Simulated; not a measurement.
# The gap of Mg2Si (Fm-3m): a ladder of methods and an error budget, part 2 of 3

Wanted: the gap of Mg2Si (Fm-3m) by functionals, hybrids and G0W0, carried to the basis limit, with what remains uncertain.

Density functionals, hybrids, G0W0, plane waves, PAW. Known limits of the many-body steps: not at the basis limit; mesh may overstate the screening; coarse k mesh.

So far. Step 5 (HSE06): The gap stands +0.37 eV against PBE. Step 6 (PBE0): The gap stands +1.01 eV against PBE.

In doubt: masses and optical values from hybrid runs of this build are listed as unsure (step 12), which bears on the screening that GW takes from such a start.

### 7. DDH-PBE0

Here the share of exact exchange is set once to one over ε∞ of the semilocal ground state, the screening that GW applies at long range.

This step: DFT, dielectric-dependent PBE0 (fraction 1/eps_inf of PBE), plane waves, PAW; PAW set soft_1.

The input, input.yaml:

```yaml
crystal:
  lattice:
    - [0.0, 3.175, 3.175]
    - [3.175, 0.0, 3.175]
    - [3.175, 3.175, 0.0]
  atoms:
    - { symbol: Mg, position: [0.25, 0.25, 0.25] }
    - { symbol: Mg, position: [0.75, 0.75, 0.75] }
    - { symbol: Si, position: [0.0, 0.0, 0.0] }
  host: atoms
kpoints:
  mp_grid: { grid: [4, 4, 4] }
  band_path:
    path:
      - [0.0, 0.0, 0.0]
      - [0.5, 0.0, 0.5]
      - [0.625, 0.25, 0.625]
      - [0.375, 0.375, 0.75]
      - [0.5, 0.5, 0.5]
      - [0.5, 0.25, 0.75]
    npoints: 1
hamiltonian:
  xc:
    exchange: pbe
    correlation: pbe
    exx: { coeff: inverse_dielectric }
  pseudopotentials: { kind: paw, paw: { folder: soft_1 } }
scf:
  occupations: { method: fixed }
  n_extra_bands: 5
output:
  eigenvalues: true
```

The run is started by

```sh
dft run input.yaml --threads 3 --pin off --max-ram 92160MiB --backend cuda --events-out ev --progress --plain --runs-dir out --devices 1 --max-vram 13GiB
```

Numbers of over 12 decimals in the logs are rounded to 6 here.

What it wrote:

```text
[...]
the fraction of exact exchange is that of a crystal of Mg2Si1
GPUs: using 1 of 1 available (devices: 1).
[...]
a weight of exact exchange comes from the crystal, and the text's number only plans the run
Solving k-mesh 4×4×4 for the fraction of exact exchange
[...]
E sigma→0 (E₀):  -4484.143288 eV
Fermi energy:    5.747235 eV
[...]
--- Band table (eV; the first three rows and the last of 8) ---
  k-point 0: bands = [... 8 lower, -3.6923, 5.7472, 5.7472, 5.7472, 7.9558, 8.6090, 8.6090, 8.6090, ... 1 higher]
  k-point 1: bands = [... 8 lower, -3.1302, 2.8630, 5.3021, 5.3021, 7.7141, 9.0708, 9.0708, 10.9495, ... 1 higher]
  k-point 2: bands = [... 8 lower, -2.2014, 0.8008, 5.0180, 5.0180, 7.3110, 8.5904, 8.5904, 11.0830, ... 1 higher]
  k-point 7: bands = [... 8 lower, -1.5666, 2.0147, 2.0147, 2.9992, 8.7091, 9.6524, 9.6524, 9.9843, ... 1 higher]
[key lines of the parts left out:]
Free energy (F): -4484.143288 eV
```

Run time: 31 s. Hardware: 1 × NVIDIA H100 80GB HBM3 (shared by 6 runs) with 3 threads of AMD EPYC 7R13 (Zen 3), shared host; peak memory 1.2 GiB.

This step gave:

| Property | Result |
| --- | --- |
| gap | 0.4378 eV |
| valence top at | Γ |
| conduction bottom at | X |
| least direct gap | 2.209 eV |
| exact-exchange fraction | 0.06524 |

The gap stands +0.23 eV against PBE; the share of exchange is 0.065, one over an ε∞ of 15.3.

### 8. Dielectric tensor

The response to a uniform field gives ε∞, a yardstick for the screening that GW builds on its mesh.

This step: dielectric response by perturbation theory, PBE, plane waves, PAW; PAW set soft_1.

The input, input.yaml:

```yaml
crystal:
  lattice:
    - [0.0, 3.175, 3.175]
    - [3.175, 0.0, 3.175]
    - [3.175, 3.175, 0.0]
  atoms:
    - { symbol: Mg, position: [0.25, 0.25, 0.25] }
    - { symbol: Mg, position: [0.75, 0.75, 0.75] }
    - { symbol: Si, position: [0.0, 0.0, 0.0] }
kpoints:
  mp_grid: { grid: [6, 6, 6] }
hamiltonian:
  xc: pbe
  pseudopotentials: { kind: paw, paw: { folder: soft_1 } }
scf:
  occupations: { method: fixed }
dielectric: {}
```

What it wrote:

```text
GPUs: using 1 of 1 available (devices: 1).
[...]
GPU FFT provider: cuFFT
GPU libraries: cuBLAS 13.8.2, cuFFT 12.4.0, cuSOLVER 12.3.4
Crystal: 3 atoms, lattice volume = 64.012 Å³
Basis set: ecut = 420 eV, 1243 PW (Γ), exchange–correlation on 64×64×64 points (8 copies of the dense FFT grid, shifted against one another)
Bands: 16, of which v1, the nominal top of the filled ones, is band 12 counted from 1 (11 counted from 0)
Symmetry: 48 space group operations
k-points: 30 of 216 (irreducible under 8 space group operations, time reversal used)
[...]
GPU buffer pool allocated for 32768 grid points (all kernels)
[...]
SCF iter   1: F=—  HF=-4484.158619 eV  |F-HF|=—  |Δ(HF+E_count)|=         —  Δρ=2.91e-2  dr2=1.16e0  ethr=3.10e-3  ⟨swp⟩=4.0  Hψ=2227  notcnv=0  defer=53
[...]
SCF iter   7: F=-4483.871992 eV  HF=-4483.871992 eV  |F-HF|=5.82e-11  |Δ(HF+E_count)|=   5.01e-9  Δρ=4.33e-7  dr2=9.04e-11  ethr=1.00e-12  ⟨swp⟩=3.9  Hψ=2069  notcnv=0
SCF 1 converged in 7 iterations: F = -4483.871992 eV  dr2 = 9.04e-11
[...]
the response reads at least the filled bands of the reference SCF and the lowest empty band at each k-point, and that SCF's band table does not vouch for those bands. The notice of the band table in this run's record says why
[...]
DFPT response loops at Γ: preconditioner auto → none (the input reference at scf.mixing.eps_inf says where Resta's filter doesn't serve); β = 0.50; Broyden in place of MSR1
[...]
GPU transforms: band sums: pruned to the plane-wave sphere, on 30×30×30
Eigensolver: Dense (60 Hₖ)
[...]
SCF 1 converged in 4 iterations: F = -4483.891903 eV  dr2 = 2.22e-9
[...]
SCF converged after 7 iterations
Free energy (F): -4483.871992 eV
[...]
Internal energy: -4483.871992 eV  (E = F + TS)
E sigma→0 (E₀):  -4483.871992 eV
Fermi energy:    5.861995 eV
[...]
--- Band table (eV; the first three rows and the last of 30) ---
  k-point 0: bands = [... 8 lower, -3.2502, 5.8620, 5.8620, 5.8620, 7.7400, 8.4323, 8.4323, 8.4323]
  k-point 1: bands = [... 8 lower, -3.0020, 4.1609, 5.6158, 5.6158, 7.7902, 8.8351, 8.8351, 9.6812]
  k-point 2: bands = [... 8 lower, -2.3408, 2.1166, 5.2850, 5.2850, 7.3073, 8.6802, 8.6802, 11.0709]
  k-point 29: bands = [... 8 lower, -1.2235, 1.8084, 2.8741, 3.3472, 7.6014, 7.9929, 10.9008, 11.0266]
--- Dielectric response (ions clamped): 3 representative field directions + reference, inside a basis on a mesh of 512 k-points (Σ response iterations 15) ---
  ε∞ (high-frequency dielectric tensor):
       15.330912     0.000000    -0.000000
        0.000000    15.330912    -0.000000
       -0.000000    -0.000000    15.330912
  Born effective charges Z* (e; rows j = field, columns β = displacement):
    site 0:
         1.85087   -0.00000    0.00000
         0.00000    1.85087    0.00000
         0.00000   -0.00000    1.85087
    site 1:
         1.85087   -0.00000   -0.00000
        -0.00000    1.85087   -0.00000
         0.00000    0.00000    1.85087
    site 2:
        -3.70174    0.00000   -0.00000
         0.00000   -3.70174    0.00000
        -0.00000   -0.00000   -3.70174
  Z* charge neutrality: 2.098e-3 e pre-enforcement
  solved inside a basis spanned on kpoints, on 8×8×8 k-points, its susceptibility summed on 10×10×10: ε∞ is read to err by 5.5e-2, Z* by 2.1e-2 e (field_mesh: kpoints solves on kpoints); Z* is corrected for what the basis lacks
```

The job ended after 22 s (1 × NVIDIA H100 80GB HBM3 (shared by 6 runs) with 3 threads; peak memory 1.2 GiB; 24 s of CPU time).

This step gave:

- stated error of ε∞: 0.055

One over ε∞ averages 0.07, well under the quarter of exact exchange in PBE0, which by this rule of thumb may open the gap too far, though a start with so narrow a gap overstates ε∞.

High-frequency dielectric tensor:

```
15.33  0.00  0.00
 0.00 15.33  0.00
 0.00  0.00 15.33
```

### 9. G0W0, 4×4×4 mesh, 67 empty bands, screening to 60 eV, PAW set soft_1 files

G0W0 replaces the xc potential by the self-energy, built once from these orbitals. Only a window of levels is corrected, while the sums run over the empty bands that the input names. This step takes PAW set soft_1 files.

This step: G0W0 on PBE, plane waves, PAW; PAW set soft_1.

input.yaml, the sections that differ from step 8:

```yaml
kpoints:
  mp_grid: { grid: [4, 4, 4] }
gw:
  n_empty_bands: 67
  ecut_chi: 60
  qp_bands: [v2, c2]
  qp_kpoints: band_edges
  screening: { model: contour_deformation }
# crystal, hamiltonian, scf: as in step 8
# dielectric: removed
```

What it wrote:

```text
GPUs: using 1 of 1 available (devices: 1).
[...]
GPU FFT provider: cuFFT
GPU libraries: cuBLAS 13.8.2, cuFFT 12.4.0, cuSOLVER 12.3.4
Crystal: 3 atoms, lattice volume = 64.012 Å³
Basis set: ecut = 420 eV, 1243 PW (Γ)
Bands: 16, of which v1, the nominal top of the filled ones, is band 12 counted from 1 (11 counted from 0)
Symmetry: 48 space group operations
[...]
k-points: 8 of 64
[...]
1    14      8.8918    -5.3999    -4.0394    -9.5774  0.7438     9.0303     9.0300  root
[...]
6    11      3.9486   -12.8670     1.8684   -10.6662  0.7213     3.6143     3.6162  root
     6    12      3.9486   -12.8670     1.8684   -10.6662  0.7213     3.6143     3.6162  root
     6    13      6.0763    -4.7740    -3.3442    -8.0995  0.7644     6.0576     6.0576  root
     6    14      6.2799    -6.2914    -3.3737    -9.8326  0.7583     6.4477     6.4475  root
[key lines of the parts left out:]
SCF converged after 6 iterations
Free energy (F): -4483.732610 eV
Fermi energy:    5.902949 eV
```

It took 9.7 s on 1 × NVIDIA H100 80GB HBM3 (shared by 6 runs) with 3 threads; peak memory 0.98 GiB; 7.4 s of CPU time.

Numbers from this step:

```
bands summed                                 : 79
RPA ε∞ on this mesh (eigenvalues)            : 28.21, 28.21, 28.21
plane waves in the screening matrix          : 65
G0W0 gap on the mesh                         : 0.3732 eV
k of the valence top                         : 0, 0, 0
k of the conduction bottom                   : 0, -0.5, -0.5
starting gap on the mesh                     : 0.1733 eV
least direct G0W0 gap on the computed points : 2.319 eV
```

The gap on the mesh goes from 0.17 eV to 0.37 eV, a correction of +0.20 eV. Between the two edge states, bare exchange in place of the xc potential would open the gap by 4.59 eV, and correlation takes back 4.39 eV. The start differs from the 0.20 eV found before because the density comes from another mesh.

### 10. G0W0, 4×4×4 mesh, 191 empty bands, screening to 120 eV, PAW set soft_1 files

Another rung: the empty bands reach about as high as the screening cutoff, so the two stay in balance.

input.yaml: that of step 9 with these lines changed.

```diff
@@ -17,4 +17,4 @@
 gw:
-  n_empty_bands: 67
-  ecut_chi: 60
+  n_empty_bands: 191
+  ecut_chi: 120
   qp_bands: [v2, c2]
```

What it wrote:

```text
GPUs: using 1 of 1 available (devices: 1).
[...]
GPU FFT provider: cuFFT
GPU libraries: cuBLAS 13.8.2, cuFFT 12.4.0, cuSOLVER 12.3.4
Crystal: 3 atoms, lattice volume = 64.012 Å³
Basis set: ecut = 420 eV, 1243 PW (Γ)
Bands: 16, of which v1, the nominal top of the filled ones, is band 12 counted from 1 (11 counted from 0)
Symmetry: 48 space group operations
[...]
k-points: 8 of 64
[...]
1    14      8.8918    -5.3999    -4.1973    -9.5774  0.7421     8.8720     8.8720  root
[...]
6    11      3.9486   -12.8670     1.6933   -10.6662  0.7209     3.4360     3.4411  root
     6    12      3.9486   -12.8670     1.6933   -10.6662  0.7209     3.4360     3.4411  root
     6    13      6.0763    -4.7740    -3.4572    -8.0995  0.7639     5.9448     5.9446  root
     6    14      6.2799    -6.2914    -3.5392    -9.8326  0.7577     6.2820     6.2820  root
[key lines of the parts left out:]
SCF converged after 6 iterations
Free energy (F): -4483.732610 eV
Fermi energy:    5.902949 eV
```

Wall time 16 s (1 × NVIDIA H100 80GB HBM3 (shared by 6 runs) with 3 threads); peak memory 1.1 GiB.

This step gave:

* bands summed: 203
* RPA ε∞ on this mesh (eigenvalues): 28.22, 28.22, 28.22
* plane waves in the screening matrix: 181
* G0W0 gap on the mesh: 0.5037 eV
* k of the valence top: 0, 0, 0
* k of the conduction bottom: 0, -0.5, -0.5
* starting gap on the mesh: 0.1733 eV
* least direct G0W0 gap on the computed points: 2.359 eV

Against the run with 4×4×4 mesh, 67 empty bands, screening to 60 eV, PAW set soft_1 files, the gap moves by +0.13 eV.

### 11. G0W0, 4×4×4 mesh, 411 empty bands, screening to 200 eV, PAW set soft_1 files

input.yaml: that of step 10 with these lines changed.

```diff
@@ -17,4 +17,4 @@
 gw:
-  n_empty_bands: 191
-  ecut_chi: 120
+  n_empty_bands: 411
+  ecut_chi: 200.0
   qp_bands: [v2, c2]
```

What it wrote:

```text
GPUs: using 1 of 1 available (devices: 1).
[...]
GPU FFT provider: cuFFT
GPU libraries: cuBLAS 13.8.2, cuFFT 12.4.0, cuSOLVER 12.3.4
Crystal: 3 atoms, lattice volume = 64.012 Å³
Basis set: ecut = 420 eV, 1243 PW (Γ)
Bands: 16, of which v1, the nominal top of the filled ones, is band 12 counted from 1 (11 counted from 0)
Symmetry: 48 space group operations
[...]
k-points: 8 of 64
[...]
GPU buffer pool allocated for 32768 grid points (all kernels)
[...]
SCF iter   1: F=—  HF=-4484.056944 eV  |F-HF|=—  |Δ(HF+E_count)|=         —  Δρ=3.04e-2  dr2=1.28e0  ethr=3.10e-3  ⟨swp⟩=4.8  Hψ=598  notcnv=0  defer=9
[...]
SCF iter   6: F=-4483.732610 eV  HF=-4483.732610 eV  |F-HF|=3.00e-8  |Δ(HF+E_count)|=   1.61e-6  Δρ=5.39e-6  dr2=4.19e-8  ethr=4.17e-10  ⟨swp⟩=5.9  Hψ=553  notcnv=0
SCF 1 converged in 6 iterations: F = -4483.732610 eV  dr2 = 4.19e-8
[...]
G₀W₀ screening: q 1/8
[... further progress lines ...]
[...]
SCF converged after 6 iterations
Free energy (F): -4483.732610 eV
[...]
Internal energy: -4483.732610 eV  (E = F + TS)
E sigma→0 (E₀):  -4483.732610 eV
Fermi energy:    5.902949 eV
[...]
--- Band table (eV; the first three rows and the last of 8) ---
  k-point 0: bands = [... 8 lower, -3.2172, 5.9029, 5.9029, 5.9029, 7.7768, 8.4412, 8.4412, 8.4412]
  k-point 1: bands = [... 8 lower, -2.6729, 3.1041, 5.4687, 5.4687, 7.5435, 8.8918, 8.8918, 10.7283]
  k-point 2: bands = [... 8 lower, -1.7749, 1.1233, 5.1979, 5.1979, 7.1446, 8.4238, 8.4238, 10.8767]
  k-point 7: bands = [... 8 lower, -1.1608, 2.2850, 2.2850, 3.2297, 8.5549, 9.4445, 9.4445, 9.7782]
[...]
0    11      5.9029   -12.5918     0.7342   -11.3255  0.7409     5.3682     5.3710  root
     0    12      5.9029   -12.5918     0.7342   -11.3255  0.7409     5.3682     5.3710  root
     0    13      7.7768    -6.9792    -4.2166   -11.1579  0.7496     7.7388     7.7389  root
     0    14      8.4412    -5.8124    -4.0388    -9.8250  0.7435     8.4150     8.4150  root
     1    11      5.4687   -12.6045     0.8852   -11.1918  0.7385     4.9378     4.9413  root
     1    12      5.4687   -12.6045     0.8852   -11.1918  0.7385     4.9378     4.9413  root
     1    13      7.5435    -6.5995    -4.0152   -10.6018  0.7500     7.5306     7.5306  root
     1    14      8.8918    -5.3999    -4.2269    -9.5774  0.7419     8.8425     8.8425  root
     2    11      5.1979   -12.7990     1.0557   -11.2044  0.7353     4.6548     4.6589  root
     2    12      5.1979   -12.7990     1.0557   -11.2044  0.7353     4.6548     4.6589  root
     2    13      7.1446    -6.8594    -3.9184   -10.7725  0.7528     7.1393     7.1393  root
     2    14      8.4238    -4.9798    -4.1035    -9.0215  0.7481     8.3620     8.3619  root
     3    11      4.6408   -12.5696     1.2539   -10.7811  0.7295     4.1018     4.1062  root
     3    12      4.6408   -12.5696     1.2539   -10.7811  0.7295     4.1018     4.1062  root
     3    13      7.0895    -6.1403    -3.7792    -9.9002  0.7537     7.0701     7.0701  root
     3    14      7.6589    -4.6115    -3.9556    -8.4343  0.7524     7.5264     7.5261  root
     4    11      3.3027   -12.6341     1.7148   -10.4223  0.7131     2.8016     2.8057  root
     4    12      4.4313   -12.7064     1.3754   -10.7903  0.7269     3.8858     3.8906  root
     4    13      6.8695    -5.3253    -3.7354    -8.9728  0.7584     6.7817     6.7816  root
     4    14      9.0369    -5.5783    -4.3328    -9.8159  0.7401     8.9419     8.9417  root
     6    11      3.9486   -12.8670     1.6509   -10.6662  0.7205     3.3928     3.3987  root
     6    12      3.9486   -12.8670     1.6509   -10.6662  0.7205     3.3928     3.3987  root
     6    13      6.0763    -4.7740    -3.4835    -8.0995  0.7638     5.9185     5.9183  root
     6    14      6.2799    -6.2914    -3.5694    -9.8326  0.7575     6.2518     6.2518  root
```

Wall time 15 s (1 × NVIDIA H100 80GB HBM3 (shared by 6 runs) with 3 threads); peak memory 1.3 GiB; 17 s of CPU time.

Numbers from this step:

* bands summed: 423
* RPA ε∞ on this mesh (eigenvalues): 28.22, 28.22, 28.22
* plane waves in the screening matrix: 411
* q-points in the mesh: 64
* G0W0 gap on the mesh: 0.5474 eV
* k of the valence top: 0, 0, 0
* k of the conduction bottom: 0, -0.5, -0.5
* starting gap on the mesh: 0.1733 eV
* Z at the valence top: 0.7409
* Z at the conduction bottom: 0.7638
* least direct G0W0 gap on the computed points: 2.368 eV

Against the run with 4×4×4 mesh, 191 empty bands, screening to 120 eV, PAW set soft_1 files, the gap moves by +0.04 eV.

Limits: finite bands, cutoff and mesh; mesh may overstate the screening; coarse k mesh. v1 is the top filled band, c1 the lowest empty one. Levels before and after the correction, in eV, zero at the valence-band top of each column:

```
           conduction bottom  valence top
Kohn-Sham               0.17         0.00
     G0W0               0.55         0.00
```

```
                         level  occupation  energy (eV)
Kohn-Sham              Γ v2-v1           2        0.000
Kohn-Sham                 Γ c1           0        1.874
Kohn-Sham                 Γ c2           0        2.538
Kohn-Sham  (0 -0.5 -0.5) v2-v1           2       -1.954
Kohn-Sham     (0 -0.5 -0.5) c1           0        0.173
Kohn-Sham     (0 -0.5 -0.5) c2           0        0.377
     G0W0              Γ v2-v1           2        0.000
     G0W0                 Γ c1           0        2.368
     G0W0                 Γ c2           0        3.044
     G0W0  (0 -0.5 -0.5) v2-v1           2       -1.972
     G0W0     (0 -0.5 -0.5) c1           0        0.547
     G0W0     (0 -0.5 -0.5) c2           0        0.881
```

How the two edges are built up, in eV (the quasiparticle level is the starting level plus Σx plus Σc less Vxc):

```
      run               edge  start      Σx     Σc     Vxc     Z    QP
 79 bands        valence top   5.90  -12.59   1.05  -11.33  0.74  5.68
 79 bands  conduction bottom   6.08   -4.77  -3.34   -8.10  0.76  6.06
203 bands        valence top   5.90  -12.59   0.80  -11.33  0.74  5.44
203 bands  conduction bottom   6.08   -4.77  -3.46   -8.10  0.76  5.94
423 bands        valence top   5.90  -12.59   0.73  -11.33  0.74  5.37
423 bands  conduction bottom   6.08   -4.77  -3.48   -8.10  0.76  5.92
```

### 12. G0W0@HSE06, 4×4×4 mesh, 191 empty bands, screening to 120 eV, PAW set soft_1 files

One-shot GW remembers its start. Another functional's orbitals and levels show by how much. Bands and cutoff differ from the step before, so it is read against an earlier run that matches them.

This step: G0W0 on HSE06, plane waves, PAW; PAW set soft_1.

input.yaml: that of step 11 with these lines changed.

```diff
@@ -12,3 +12,3 @@
 hamiltonian:
-  xc: pbe
+  xc: hse06
   pseudopotentials: { kind: paw, paw: { folder: soft_1 } }
@@ -17,4 +17,4 @@
 gw:
-  n_empty_bands: 411
-  ecut_chi: 200.0
+  n_empty_bands: 191
+  ecut_chi: 120
   qp_bands: [v2, c2]
```

What it wrote:

```text
GPUs: using 1 of 1 available (devices: 1).
[...]
GPU FFT provider: cuFFT
GPU libraries: cuBLAS 13.8.2, cuFFT 12.4.0, cuSOLVER 12.3.4
Crystal: 3 atoms, lattice volume = 64.012 Å³
Basis set: ecut = 420 eV, 1243 PW (Γ)
Bands: 16, of which v1, the nominal top of the filled ones, is band 12 counted from 1 (11 counted from 0)
Symmetry: 48 space group operations
[...]
k-points: 8 of 64
[...]
1    13      7.8809    -6.4153    -3.8600   -10.1456  0.7717     7.7513     7.7511  root
     1    14      9.2399    -5.2845    -4.0314    -9.1310  0.7633     9.0555     9.0550  root
[...]
6    11      3.4562   -12.8754     1.5697   -11.1255  0.7439     3.2755     3.2760  root
     6    12      3.4562   -12.8754     1.5697   -11.1255  0.7439     3.2755     3.2760  root
     6    13      6.1987    -4.6654    -3.3919    -7.8974  0.7848     6.0391     6.0388  root
     6    14      6.5057    -6.1238    -3.4708    -9.5081  0.7791     6.4193     6.4192  root
[key lines of the parts left out:]
Free energy (F): -4484.866282 eV
Fermi energy:    5.625892 eV
```

It took 21 s on 1 × NVIDIA H100 80GB HBM3 (shared by 6 runs) with 3 threads; peak memory 1.2 GiB.

This step gave:

```
bands summed                                 : 203
RPA ε∞ on this mesh (eigenvalues)            : 18.11, 18.11, 18.11
plane waves in the screening matrix          : 181
G0W0 gap on the mesh                         : 0.6816 eV
k of the valence top                         : 0, 0, 0
k of the conduction bottom                   : 0, -0.5, -0.5
starting gap on the mesh                     : 0.5728 eV
least direct G0W0 gap on the computed points : 2.633 eV
```

Against the run with 4×4×4 mesh, 191 empty bands, screening to 120 eV, PAW set soft_1 files on PBE, the gap moves by +0.18 eV, while the start moved by +0.40 eV.

(Continued in part 3 of 3.)

[Paths, hosts, dates, memory and timing lines, banners, echoed tables and standing remarks are left out of the program output.]

[Logs are printed without paths, hosts, clocks, repeated set-up lines and the standing remarks that a program may print on its own settings, such as how far it seeks lower states.]

[Runs of the session that timed out or met a known fault of the program may be left out.]

[Cells called generated may have been cut or substituted from an entry of the Crystallography Open Database or the Materials Project.]

[Hosts, paths, dates, database ids (printed as entryN), source tags and the programs' standing remarks are cut or masked in the printed files.]
